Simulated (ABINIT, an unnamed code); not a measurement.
# BiTeI (P3m1): changed settings of a GW run in ABINIT

Aim: change inputs of a GW run on BiTeI (P3m1) and see what moves.

Program: ABINIT 10.8.3. Level of theory: LDA and many-body steps on it, plane waves. Results are calculated unless marked as measured.

Report form: the programs' logs are mostly left out.

## (1) Starting point

It takes space group P3m1 (No. 156, trigonal). Conventional cell: a = 4.339 Å, b = 4.339 Å, c = 6.854 Å, α = 90.00°, β = 90.00°, γ = 120.00°. Nearest to Bi lie 3 Te at 3.02 Å and 3 I at 3.25 Å. Nearest to Te lie 3 Bi at 3.02 Å. Nearest to I lie 3 Bi at 3.25 Å. Farther neighbours and most contacts between anions are not listed.

 The runs that relaxed it are not among those shown. Spin-orbit coupling is left out unless a step names it.

## (2) Screening, 3×3×2 mesh, 259 bands, screening to 176.9 eV

This step: ABINIT 10.8.3; RPA screening on LDA, plane waves, norm-conserving pseudopotentials.

The RPA dielectric matrix is built and inverted for each q.

Input file run.abi:

```
acell 3*1.0 Angstrom
rprim 
  4.339000001720 -0.000000000399 0.000000000000
  -2.169500000514 3.757684228710 0.000000000000
  0.000000000000 0.000000000000 6.854000000000
ntypat 3
znucl 83 52 53
natom 3
typat 1 2 3
xred 
  -0.000000000000 -0.000000000000 0.921045105949
  0.666666666667 0.333333333333 0.674954292903
  0.333333333333 0.666666666667 0.223300591148
pp_dirpath "pseudos"
pseudos "Bi.upf, Te.upf, I.upf"
ecut 39
ngkpt 3 3 2
nshiftk 1
shiftk 0 0 0
kptopt 1
chksymbreak 0
istwfk *1
occopt 1
irdwfk 1
optdriver 3
nband 259
ecuteps 6.5
inclvkb 2
awtr 1
symchi 1
indata_prefix "in"
outdata_prefix "out"
tmpdata_prefix "tmp"
```

The run is started by

```sh
OMP_NUM_THREADS=1 mpirun -n 8 abinit run.abi > log
```

Elapsed: 5.7 min, on 8 MPI ranks of Arm Neoverse N1, shared host; peak memory 3.4 GiB.

Numbers from this step:

| Quantity | Value |
| --- | --- |
| ε∞ with local fields, on this mesh, along the program's q direction | 15.67 |
| the same without local fields | 18.91 |
| plasma frequency | 28.10 eV |
| plane waves in the screening matrix | 603 |

Local fields lower ε∞ by 17 %. On a Γ-centred mesh this coarse the value itself is usually too large, while a short band sum pulls it down.

## (3) Base

The self-energy is evaluated for the states that the input lists, and the levels follow from it, in one-shot runs by the linearised quasiparticle equation.

This step: G0W0 on LDA, plane waves, norm-conserving pseudopotentials.

run.abi: that of step 2 with these lines changed.

```diff
@@ -24,8 +24,17 @@
 irdwfk 1
-optdriver 3
+optdriver 4
 nband 259
+gwcalctyp 0
+ecutsigx 39
+symsigma 1
+nkptgw 2
+kptgw 
+  0.0000000000 0.0000000000 0.5000000000
+  0.0000000000 0.0000000000 0.0000000000
+bdgw 
+  30 35
+  30 35
 ecuteps 6.5
-inclvkb 2
-awtr 1
-symchi 1
+irdscr 1
+ppmodel 1
 indata_prefix "in"
```

It took 98 s on 8 MPI ranks; peak memory 3.2 GiB.

This step gave:

| Item | Value |
| --- | --- |
| G0W0 gap on the points computed | 1.598 eV |
| starting gap on the mesh | 1.113 eV |
| k of the valence top | 0, 0, 0.5 |
| k of the conduction bottom | 0, 0, 0.5 |
| Z at the valence top | 0.793 |
| Z at the conduction bottom | 0.804 |
| least direct G0W0 gap on the computed points | 1.598 eV |

The gap on the mesh goes from 1.11 eV to 1.60 eV, a correction of +0.49 eV.

## (4) Another k mesh than the file's

run.abi: that of step 3 with these lines changed.

```diff
@@ -16,3 +16,3 @@
 ecut 39
-ngkpt 3 3 2
+ngkpt 4 4 3
 nshiftk 1
```

Elapsed: 5.3 s, on 8 MPI ranks; peak memory 0.37 GiB.

The run stopped with an error after 5.3 s.

The program's words: #7  0x413a59fa6573 in __libc_start_call_main #8  0x413a59fa6657 in __libc_start_main_impl #7  0x5978a7656573 in __libc_start_call_main #8  0x5978a7656657 in __libc_start_main_impl #7  0x448972f76573 in __libc_start_call_main #8  0x448972f76657 in __libc_start_main_impl #8  0x457c68ee6657 in __libc_start_main_impl Cannot continue, basic dimensions/parameters reported in the header do not agree with

The fault put into this input: another k mesh than the file's.

## (5) Side by side

Times are wall times on 8 MPI ranks of Arm Neoverse N1, shared host, good to a factor of about two. A run's time includes the screening step that it read.

| run | mesh | bands | screening cutoff (eV) | DFT gap (eV) | gap on the mesh (eV) | direct (eV) | ε∞ used | time |
| --- | --- | --- | --- | --- | --- | --- | --- | --- |
| base | 3×3×2 | 259 | 176.9 | 1.113 | 1.598 | 1.598 | 15.67 | 7.3 min |

## (6) Results

* base: 1.598 eV
* known limits: not at the basis limit; no spin-orbit coupling; coarse k mesh

What this shows: Bands and cutoff are finite, so the gap is not at the basis limit. The miss can reach some tenths of an eV and take either sign; the mesh is an error of its own. In the G0W0 run levels were corrected at 2 k points alone, so a gap called «on the mesh» is the least over those, and an edge elsewhere would be missed. The 3×3×2 mesh is coarse for this cell, which bears on the long-range parts of exchange and screening. Where an edge is built on 6p states of lead, bismuth or thallium, scalar-relativistic gaps usually stand too wide, by a few tenths to over one eV. The many-body steps are scalar-relativistic: spin-orbit coupling is not in them.

[Paths, hosts, dates, memory and timing lines, banners, echoed tables and standing remarks are left out of the program output.]

[Logs are printed without paths, hosts, clocks, repeated set-up lines and the standing remarks that a program may print on its own settings, such as how far it seeks lower states.]

[Runs of the session that timed out or met a known fault of the program may be left out.]

[Hosts, paths, dates, database ids (printed as entryN), source tags and the programs' standing remarks are cut or masked in the printed files.]

[G0W0 gaps are taken among the corrected bands and points alone; a level outside them can change the order at an edge.]

[Where the unnamed code stands beside ABINIT at settings called matched, ABINIT's density can come from a denser mesh and the files from another edition; pairs whose starting gaps differed by over 0.03 eV were left out, so agreement reads better than it is.]
